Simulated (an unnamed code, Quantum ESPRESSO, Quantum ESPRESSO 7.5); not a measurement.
## Charging Rh(111), 5 layers

How does the Fermi level of Rh(111), 5 layers move as charge is added against a counter-electrode?

Method: plane-wave DFT, PBE, GBRV ultrasoft pseudopotentials (geometry by the unnamed code with PAW datasets; geometry under PBE), in Quantum ESPRESSO 7.5.

Experimental background.

“Anisotropic work function of elemental crystals” (2019, arxiv:1902.07811) quotes from earlier work for Rh (clean (111) face): work function (clean (111) face) 5.46 eV.

**1. Set-up**

The cell holds 5 atoms: 5 Rh. Cell: a = 2.687 Å, b = 2.687 Å, c = 23.776 Å, α = 90.0°, β = 90.0°, γ = 60.0°. It derives from Rh. Vacuum lies along c.

**2. Geometry from the unnamed code**

The geometry comes first, from a plane-wave PAW code, so that the later runs on this slab share one structure.

input.yaml

```yaml
crystal:
  lattice:
    - [2.6870057685, 0.0, 0.0]
    - [1.3435028843, 2.3270152556, 0.0]
    - [0.0, 0.0, 23.7757240917]
  atoms:
    - { symbol: Rh, position: [0.6666666667, 0.6666666667, 0.315447806] }
    - { symbol: Rh, position: [0.0, 0.0, 0.407723903] }
    - { symbol: Rh, position: [0.3333333333, 0.3333333333, 0.5] }
    - { symbol: Rh, position: [0.6666666667, 0.6666666667, 0.592276097] }
    - { symbol: Rh, position: [0.0, 0.0, 0.684552194] }
kpoints:
  mp_grid: { grid: [12, 12, 1] }
hamiltonian:
  xc: pbe
scf:
  occupations: { method: fermi_dirac, width: 0.1 }
  convergence: { dr2_threshold: 1.0e-08 }
efield:
  axis: 3
  dipole_correction: true
  ramp_position: 0.97
  ramp_width: 0.04
relax:
  f_tol: 0.01
  constraints: [{ sites: [0, 1, 2] }]
output:
  write_potential: true
  write_density: true
  volumetric_format: npy
```

On the command line:

```
$ dft run input.yaml --threads 4 --pin off --max-ram 8192MiB --backend cpu --events-out ev --progress --plain --runs-dir out
```

Numbers of over 12 decimals in the logs are rounded to 6 here.

The program printed:

```text
Engine: dft, aarch64-unknown-linux-gnu
Pseudopotentials: kind: paw
Pseudopotential: Rh, paw, valence charge 17, recommended cutoff 420 eV (normal), Rh.paw
Functional definition: PBE
  parameter kappa = 0.804
  parameter beta = 0.066725
  exchange = pbe_x(kappa = kappa, mu = beta*pi^2/3)
  correlation = pbe_c(beta = beta)
Crystal: 5 atoms, lattice volume = 148.663 Å³
Basis set: ecut = 420 eV, 2965 PW (Γ), exchange–correlation on 36×36×320 points (8 copies of the dense FFT grid, shifted against one another)
Bands: 51, of which v1, the nominal top of the filled ones, is band 43 counted from 1 (42 counted from 0)
Symmetry: 6 space group operations
k-points: 19 of 144 (time reversal used)
Non-local potential: Rh, projectors of the file, l = 0: 3, l = 1: 2, l = 2: 2, l = 3: 1
PAW form: soft (Blöchl's): semilocal exchange-correlation on the pseudo side does not see the compensation charge
PAW one-centre angular grid: Rh, 590 points (default); XC on 64 Gauss nodes
Initial density: superposition of atomic densities (neutral atoms: chi_scale 0, normalization atom), corrected by the library's trained network
Initial wavefunctions: pseudopotential atomic-orbital guess
Functional: x = pbe(κ = 0.804, μ = 0.219515), c = pbe(β = 0.066725)
SCF iter   1: F=—  HF=-32012.962708 eV  |F-HF|=—  |Δ(HF+E_count)|=         —  Δρ=5.44e-3  dr2=9.03e-2  ethr=1.77e-3  p=-0.000 e·Å  D=-2.15e-4 V/Å  ΔV_dip=0.01 eV  dr2_dipole=2.84e-4  V_vac-E_F(+/−)=5.01/5.00 eV  ⟨swp⟩=8.4  Hψ=4391  notcnv=0  defer=3
efield: sawtooth ramp at fractional position 0.9700 (set: `efield.ramp_position`, or a place that a band, a saddle search or an elastic batch's reference lends), width 0.0400; the density the first Hamiltonian is built on has a dipole p = -0.000 e·Å; the dipole correction subtracts the counter field D = -2.15e-4 V/Å, which shifts the + side's vacuum level by +0.01 eV against the − side's; the planar-averaged density in the ramp window peaks in size at 8.1e-5 e/Å³
preconditioner: auto → LDOS  [metal: Δε(μ)=0.046 eV  Ē_g=5.603 eV  σ=0.100 eV  W_gap=0.11  n_scr=18 (ndim 8)  ℏωp=20.4 eV  f_vac=0.490  D(μ)=7.46/eV (n_scr^D=88)  β→1.0]
SCF iter   2: F=—  HF=-32012.961664 eV  |F-HF|=—  |Δ(HF+E_count)|=   1.04e-3  Δρ=2.60e-3  dr2=1.24e-2  ethr=1.06e-4  p=0.000 e·Å  D=1.13e-4 V/Å  ΔV_dip=-0.00 eV  dr2_dipole=1.83e-4  V_vac-E_F(+/−)=5.17/5.17 eV  ⟨swp⟩=2.1  Hψ=1471  notcnv=0  defer=9
SCF iter   3: F=—  HF=-32012.960561 eV  |F-HF|=—  |Δ(HF+E_count)|=   1.10e-3  Δρ=6.32e-4  dr2=1.36e-3  ethr=1.45e-5  p=0.000 e·Å  D=6.19e-5 V/Å  ΔV_dip=-0.00 eV  dr2_dipole=5.15e-5  V_vac-E_F(+/−)=5.16/5.16 eV  ⟨swp⟩=2.2  Hψ=1388  notcnv=0  defer=9
SCF iter   4: F=—  HF=-32012.960491 eV  |F-HF|=—  |Δ(HF+E_count)|=   6.99e-5  Δρ=2.39e-4  dr2=1.93e-4  ethr=1.60e-6  p=0.000 e·Å  D=2.57e-5 V/Å  ΔV_dip=-0.00 eV  dr2_dipole=6.07e-6  V_vac-E_F(+/−)=5.16/5.16 eV  ⟨swp⟩=2.2  Hψ=1424  notcnv=0  defer=9
SCF iter   5: F=—  HF=-32012.960505 eV  |F-HF|=—  |Δ(HF+E_count)|=   1.40e-5  Δρ=1.12e-4  dr2=3.80e-5  ethr=2.28e-7  p=0.000 e·Å  D=4.58e-6 V/Å  ΔV_dip=-0.00 eV  dr2_dipole=7.88e-8  V_vac-E_F(+/−)=5.16/5.16 eV  ⟨swp⟩=2.4  Hψ=1472  notcnv=0  defer=9
SCF iter   6: F=—  HF=-32012.960484 eV  |F-HF|=—  |Δ(HF+E_count)|=   2.04e-5  Δρ=2.34e-5  dr2=2.09e-6  ethr=4.48e-8  p=0.000 e·Å  D=2.64e-6 V/Å  ΔV_dip=-0.00 eV  dr2_dipole=4.57e-8  V_vac-E_F(+/−)=5.16/5.16 eV  ⟨swp⟩=2.3  Hψ=1439  notcnv=0  defer=9
SCF iter   7: F=—  HF=-32012.960485 eV  |F-HF|=—  |Δ(HF+E_count)|=   3.14e-7  Δρ=6.84e-6  dr2=7.01e-8  ethr=2.46e-9  p=0.000 e·Å  D=1.55e-6 V/Å  ΔV_dip=-0.00 eV  dr2_dipole=5.09e-9  V_vac-E_F(+/−)=5.16/5.16 eV  ⟨swp⟩=2.3  Hψ=1517  notcnv=0  defer=9
SCF iter   8: F=-32012.960485 eV  HF=-32012.960485 eV  |F-HF|=2.03e-8  |Δ(HF+E_count)|=   1.50e-7  Δρ=2.07e-6  dr2=4.29e-9  ethr=1.18e-11  p=0.000 e·Å  D=1.36e-6 V/Å  ΔV_dip=-0.00 eV  dr2_dipole=1.90e-11  V_vac-E_F(+/−)=5.16/5.16 eV  ⟨swp⟩=10.8  Hψ=7633  notcnv=0
SCF 1 converged in 8 iterations: F = -32012.960485 eV  dr2 = 4.29e-9
  greatest PAW one-centre occupation: 1.000 electrons in one spin orbital (limit 2), on the Rh atom at site 2 (counted from 0), in its partial waves of l = 0
relax step   1: F+E_penalty+E_count = -32012.96048490 eV  Δ(F+E_penalty+E_count) = +0.000e0 eV  max|allowed force component| = 2.238e-1 eV/Å  Δτ_max = 0.0000 Å  (8 SCF iters, accepted)
Initial density: handed on by an earlier stage of this run
Initial wavefunctions: those handed on with the density
iter 1 solved again at ethr=4.07e-5 eV; its pass at ethr=3.10e-3 eV (dr2=3.46e-2 eV) is discarded
SCF iter   1: F=—  HF=-32012.964093 eV  |F-HF|=—  |Δ(HF+E_count)|=         —  Δρ=3.42e-3  dr2=3.48e-2  ethr=4.07e-5  p=0.000 e·Å  D=4.27e-7 V/Å  ΔV_dip=-0.00 eV  dr2_dipole=1.33e-2  V_vac-E_F(+/−)=5.16/5.16 eV  ⟨swp⟩=1.9  Hψ=2764  notcnv=0  defer=9
efield: sawtooth ramp at fractional position 0.9700 (set: `efield.ramp_position`, or a place that a band, a saddle search or an elastic batch's reference lends), width 0.0400; the density the first Hamiltonian is built on has a dipole p = 0.000 e·Å; the dipole correction subtracts the counter field D = 4.27e-7 V/Å, which shifts the + side's vacuum level by -0.00 eV against the − side's; the planar-averaged density in the ramp window peaks in size at 7.1e-7 e/Å³
preconditioner: auto → LDOS  [metal: Δε(μ)=0.039 eV  Ē_g=5.585 eV  σ=0.100 eV  W_gap=0.10  n_scr=18 (ndim 8)  ℏωp=20.4 eV  f_vac=0.490  D(μ)=7.54/eV (n_scr^D=88)  β→1.0]
SCF iter   2: F=—  HF=-32012.963573 eV  |F-HF|=—  |Δ(HF+E_count)|=   5.20e-4  Δρ=1.66e-3  dr2=3.57e-3  ethr=4.07e-5  p=0.000 e·Å  D=3.41e-4 V/Å  ΔV_dip=-0.01 eV  dr2_dipole=4.12e-4  V_vac-E_F(+/−)=5.15/5.15 eV  ⟨swp⟩=2.7  Hψ=1533  notcnv=0  defer=9
SCF iter   3: F=—  HF=-32012.963080 eV  |F-HF|=—  |Δ(HF+E_count)|=   4.93e-4  Δρ=9.69e-4  dr2=1.63e-3  ethr=4.20e-6  p=-0.001 e·Å  D=-1.01e-3 V/Å  ΔV_dip=0.02 eV  dr2_dipole=8.87e-5  V_vac-E_F(+/−)=5.18/5.16 eV  ⟨swp⟩=3.4  Hψ=2184  notcnv=0  defer=9
SCF iter   4: F=—  HF=-32012.962767 eV  |F-HF|=—  |Δ(HF+E_count)|=   3.13e-4  Δρ=3.71e-4  dr2=1.89e-4  ethr=1.92e-6  p=-0.000 e·Å  D=-5.25e-4 V/Å  ΔV_dip=0.01 eV  dr2_dipole=3.56e-5  V_vac-E_F(+/−)=5.17/5.16 eV  ⟨swp⟩=2.2  Hψ=1395  notcnv=0  defer=9
SCF iter   5: F=—  HF=-32012.962734 eV  |F-HF|=—  |Δ(HF+E_count)|=   3.25e-5  Δρ=8.09e-5  dr2=9.70e-6  ethr=2.23e-7  p=-0.000 e·Å  D=-3.98e-4 V/Å  ΔV_dip=0.01 eV  dr2_dipole=4.10e-7  V_vac-E_F(+/−)=5.17/5.16 eV  ⟨swp⟩=2.1  Hψ=1456  notcnv=0  defer=9
SCF iter   6: F=—  HF=-32012.962687 eV  |F-HF|=—  |Δ(HF+E_count)|=   4.69e-5  Δρ=2.59e-5  dr2=1.26e-6  ethr=1.14e-8  p=-0.000 e·Å  D=-3.79e-4 V/Å  ΔV_dip=0.01 eV  dr2_dipole=2.23e-8  V_vac-E_F(+/−)=5.17/5.16 eV  ⟨swp⟩=2.8  Hψ=1963  notcnv=0  defer=9
SCF iter   7: F=—  HF=-32012.962688 eV  |F-HF|=—  |Δ(HF+E_count)|=   1.85e-7  Δρ=5.18e-6  dr2=6.66e-8  ethr=1.48e-9  p=-0.000 e·Å  D=-3.81e-4 V/Å  ΔV_dip=0.01 eV  dr2_dipole=1.58e-9  V_vac-E_F(+/−)=5.16/5.16 eV  ⟨swp⟩=2.2  Hψ=1587  notcnv=0  defer=9
SCF iter   8: F=-32012.962688 eV  HF=-32012.962688 eV  |F-HF|=6.53e-9  |Δ(HF+E_count)|=   6.10e-8  Δρ=1.96e-6  dr2=8.52e-9  ethr=1.18e-11  p=-0.000 e·Å  D=-3.83e-4 V/Å  ΔV_dip=0.01 eV  dr2_dipole=1.08e-9  V_vac-E_F(+/−)=5.17/5.16 eV  ⟨swp⟩=10.7  Hψ=7514  notcnv=0
SCF 2 converged in 8 iterations: F = -32012.962688 eV  dr2 = 8.52e-9
relax step   2: F+E_penalty+E_count = -32012.96268769 eV  Δ(F+E_penalty+E_count) = -2.203e-3 eV  max|allowed force component| = 5.707e-2 eV/Å  Δτ_max = 0.0350 Å  (8 SCF iters, accepted)
SCF iter   1: F=—  HF=-32012.963171 eV  |F-HF|=—  |Δ(HF+E_count)|=         —  Δρ=1.10e-3  dr2=5.61e-3  ethr=3.60e-5  p=-0.000 e·Å  D=-3.83e-4 V/Å  ΔV_dip=0.01 eV  dr2_dipole=2.47e-3  V_vac-E_F(+/−)=5.16/5.15 eV  ⟨swp⟩=2.8  Hψ=1838  notcnv=0  defer=9
efield: sawtooth ramp at fractional position 0.9700 (set: `efield.ramp_position`, or a place that a band, a saddle search or an elastic batch's reference lends), width 0.0400; the density the first Hamiltonian is built on has a dipole p = -0.000 e·Å; the dipole correction subtracts the counter field D = -3.83e-4 V/Å, which shifts the + side's vacuum level by +0.01 eV against the − side's; the planar-averaged density in the ramp window peaks in size at 1.8e-6 e/Å³
preconditioner: auto → LDOS  [metal: Δε(μ)=0.039 eV  Ē_g=5.590 eV  σ=0.100 eV  W_gap=0.10  n_scr=18 (ndim 8)  ℏωp=20.4 eV  f_vac=0.491  D(μ)=7.54/eV (n_scr^D=88)  β→1.0]
SCF iter   2: F=—  HF=-32012.963081 eV  |F-HF|=—  |Δ(HF+E_count)|=   8.97e-5  Δρ=5.16e-4  dr2=3.05e-4  ethr=6.60e-6  p=-0.000 e·Å  D=-4.17e-4 V/Å  ΔV_dip=0.01 eV  dr2_dipole=2.44e-5  V_vac-E_F(+/−)=5.17/5.16 eV  ⟨swp⟩=2.0  Hψ=1302  notcnv=0  defer=9
SCF iter   3: F=—  HF=-32012.963028 eV  |F-HF|=—  |Δ(HF+E_count)|=   5.32e-5  Δρ=2.99e-4  dr2=1.50e-4  ethr=3.59e-7  p=-0.000 e·Å  D=-2.03e-5 V/Å  ΔV_dip=0.00 eV  dr2_dipole=1.00e-5  V_vac-E_F(+/−)=5.16/5.16 eV  ⟨swp⟩=3.3  Hψ=2221  notcnv=0  defer=9
SCF iter   4: F=—  HF=-32012.963003 eV  |F-HF|=—  |Δ(HF+E_count)|=   2.49e-5  Δρ=5.73e-5  dr2=5.90e-6  ethr=1.76e-7  p=-0.000 e·Å  D=-2.29e-4 V/Å  ΔV_dip=0.01 eV  dr2_dipole=1.57e-6  V_vac-E_F(+/−)=5.16/5.16 eV  ⟨swp⟩=2.0  Hψ=1379  notcnv=0  defer=9
SCF iter   5: F=—  HF=-32012.962964 eV  |F-HF|=—  |Δ(HF+E_count)|=   3.97e-5  Δρ=1.32e-5  dr2=5.04e-7  ethr=6.94e-9  p=-0.000 e·Å  D=-2.49e-4 V/Å  ΔV_dip=0.01 eV  dr2_dipole=4.94e-10  V_vac-E_F(+/−)=5.16/5.16 eV  ⟨swp⟩=2.2  Hψ=1589  notcnv=0  defer=9
SCF iter   6: F=—  HF=-32012.962964 eV  |F-HF|=—  |Δ(HF+E_count)|=   1.81e-7  Δρ=6.19e-6  dr2=1.26e-7  ethr=5.93e-10  p=-0.000 e·Å  D=-2.54e-4 V/Å  ΔV_dip=0.01 eV  dr2_dipole=4.69e-11  V_vac-E_F(+/−)=5.16/5.16 eV  ⟨swp⟩=2.1  Hψ=1506  notcnv=0  defer=9
SCF iter   7: F=—  HF=-32012.962964 eV  |F-HF|=—  |Δ(HF+E_count)|=   6.40e-8  Δρ=1.45e-6  dr2=1.06e-8  ethr=1.49e-10  p=-0.000 e·Å  D=-2.56e-4 V/Å  ΔV_dip=0.01 eV  dr2_dipole=6.01e-11  V_vac-E_F(+/−)=5.16/5.16 eV  ⟨swp⟩=2.1  Hψ=1350  notcnv=0  defer=9
SCF iter   8: F=-32012.962964 eV  HF=-32012.962964 eV  |F-HF|=3.24e-9  |Δ(HF+E_count)|=   1.11e-8  Δρ=6.29e-7  dr2=6.49e-10  ethr=1.18e-11  p=-0.000 e·Å  D=-2.56e-4 V/Å  ΔV_dip=0.01 eV  dr2_dipole=1.89e-10  V_vac-E_F(+/−)=5.16/5.16 eV  ⟨swp⟩=9.3  Hψ=6569  notcnv=0
SCF 3 converged in 8 iterations: F = -32012.962964 eV  dr2 = 6.49e-10
relax step   3: F+E_penalty+E_count = -32012.96296380 eV  Δ(F+E_penalty+E_count) = -2.761e-4 eV  max|allowed force component| = 1.069e-3 eV/Å  Δτ_max = 0.0093 Å  (8 SCF iters, accepted)
NSCF: frozen V_eff on 19 k-points
the band table was solved once a step of the walk had ended and its energy, with any forces and stress, was formed, with the checks that follow a solve (4717 applications of the Hamiltonian). They found nothing against the state; the energy, forces and stress were not computed again (output.eigenvalues in the input reference)
WARN: The output density's exchange-correlation potential varies sharply where the density is thin. Do not read a vacuum level from v_tot or v_xc, or from such a field of the output density. On a cell that repeats whose density bears no net charge and no dipole along the vacuum's axis use v_es (v_loc + v_h of the components); under efield.dipole_correction with no amplitude use v_es + v_field, which holds any externa [...]
SCF converged after 8 iterations
Free energy (F): -32012.962964 eV
Harris-Foulkes:  -32012.962964 eV  (|F-HF|=3.24e-9)
Internal energy: -32012.708078 eV  (E = F + TS)
E sigma→0 (E₀):  -32012.835521 eV
Entropy (-TS):   -0.254886 eV (-50.977 meV/atom)
Fermi energy:    7.585535 eV
Dipole field:    D = -0.000278 V/Å  (p = -0.000228 e·Å, saw-weighted, corrected)
Work function:   Φ+ = 5.1635 eV   Φ− = 5.1569 eV
Levels:          The Fermi level and band energies are counted from a zero that moves with the ramp; work functions are not
--- Per-component energies (eV) ---
  E_band       = -1665.778498
  E_kinetic    = 2863.377095
  E_local      = -130357.372414  (includes V_loc(G=0)·N_el)
  E_nonlocal   = 1775.872060
  E_hartree    = 63399.219661
  E_xc         = -1106.848790
  E_vxc        = -1389.137681  (∫ρ·V_xc dr)
  E_paw        = -17935.499868  (= ΣΔE_a)
  E_vpaw       = -1356.963915  (= ΣTr[D̂ρ^β])
  E_aug_tail   = 0.004257  (compensation charges beyond the density's cutoff)
  E_efield     = 0.000000  (sawtooth field / dipole correction)
  E_vefield    = 0.005815  (∫n·V_field dr)
  E_ewald      = 49348.539922
  E_smearing   = -0.254886  (= −TS)
  E_closure    = -0.000000  (closes the sum)
  Σ components = -32012.962964   (vs F -32012.962964, Δ=0.00e0)
--- Forces (eV/Å), atoms counted from 1 ---
  atom   1  Rh    -0.00000000     0.00000000     0.04765597
  atom   2  Rh     0.00000000     0.00000000    -0.19610847
  atom   3  Rh     0.00000000    -0.00000000     0.14718491
  atom   4  Rh    -0.00000000     0.00000000     0.00018993
  atom   5  Rh     0.00000000     0.00000000     0.00106857
  max |Σ_I F_I| component: 9.08e-6 eV/Å
--- Band table (eV; the first three rows and the last of 19) ---
  k-point 0: bands = [... 39 lower, 6.5834, 6.5834, 6.7016, 6.7016, 7.1474, 7.1474, 7.7504, 7.7504, ... 4 higher]
  k-point 1: bands = [... 39 lower, 6.3863, 6.4036, 6.7471, 6.7485, 6.9201, 7.1267, 7.1552, 7.7561, ... 4 higher]
  k-point 2: bands = [... 39 lower, 5.9078, 6.1895, 6.2964, 6.5234, 6.7424, 7.1656, 7.3182, 7.7628, ... 4 higher]
  k-point 18: bands = [... 39 lower, 6.6245, 7.5261, 7.5338, 7.8181, 7.9019, 7.9044, 14.4820, 14.4850, ... 4 higher]
--- Relaxed structure (3 steps of the walk, 3 accepted, 0 SCFs on fresh bases) ---
  F+E_penalty+E_count = -32012.96296380 eV   max|allowed force component| = 1.069e-3 eV/Å
  atoms:
    - { symbol: Rh, position: [0.666667, 0.666667, 0.315447806] }
    - { symbol: Rh, position: [0.0, 0.0, 0.407724] }
    - { symbol: Rh, position: [0.333333, 0.333333, 0.5] }
    - { symbol: Rh, position: [0.666667, 0.666667, 0.593358] }
    - { symbol: Rh, position: [0, 0, 0.685241] }
```

Wall time 9.3 s (4 threads of Arm Neoverse V2, shared host); peak memory 0.45 GiB.

Step by step:

```
step  energy less that of the first step (eV)  largest force component (eV/Å)
   1                                   0.0000                          0.2238
   2                                  -0.0022                          0.0571
   3                                  -0.0025                          0.0011
```

Forces are held to the 6 operations that the run works with; a distortion that breaks them can't arise in this run.

The atoms that moved most (Å):

```
atom     dx     dy     dz  length
 Rh4  0.000  0.000  0.026   0.026
 Rh5  0.000  0.000  0.016   0.016
```

The relaxed structure:

```xyz
5
Lattice="2.6870 0.0000 0.0000 1.3435 2.3270 0.0000 0.0000 0.0000 23.7757" Properties=species:S:1:pos:R:3
Rh    2.6870    1.5513    7.5000
Rh    0.0000    0.0000    9.6939
Rh    1.3435    0.7757   11.8879
Rh    2.6870    1.5513   14.1075
Rh    0.0000    0.0000   16.2921
```

 Held were the atoms numbered 1, 2 and 3; the forces quoted are those on the free ones.

This step gave:

```
free energy                     : -32012.9630 eV
energy at zero smearing         : -32012.8355 eV
smearing term TS                : 0.2549 eV
Fermi energy                    : 7.586 eV
symmetry operations             : 6
work function of the upper face : 5.164 eV
work function of the lower face : 5.157 eV
dipole along the normal         : -2.28e-4 e·Å
```

(Continued in part 2 of 6.)

[Logs are printed without paths, hosts, clocks, repeated set-up lines and the standing remarks that a program may print on its own settings, such as how far it seeks lower states.]

[Hosts, paths, dates, database ids (printed as entryN), source tags and the programs' standing remarks are cut or masked in the printed files.]

[Maps of the electrostatic potential energy from the unnamed code leave out the sawtooth potential of an applied field or a dipole correction, so their vacuum need not be flat; planar profiles and work functions include it.]
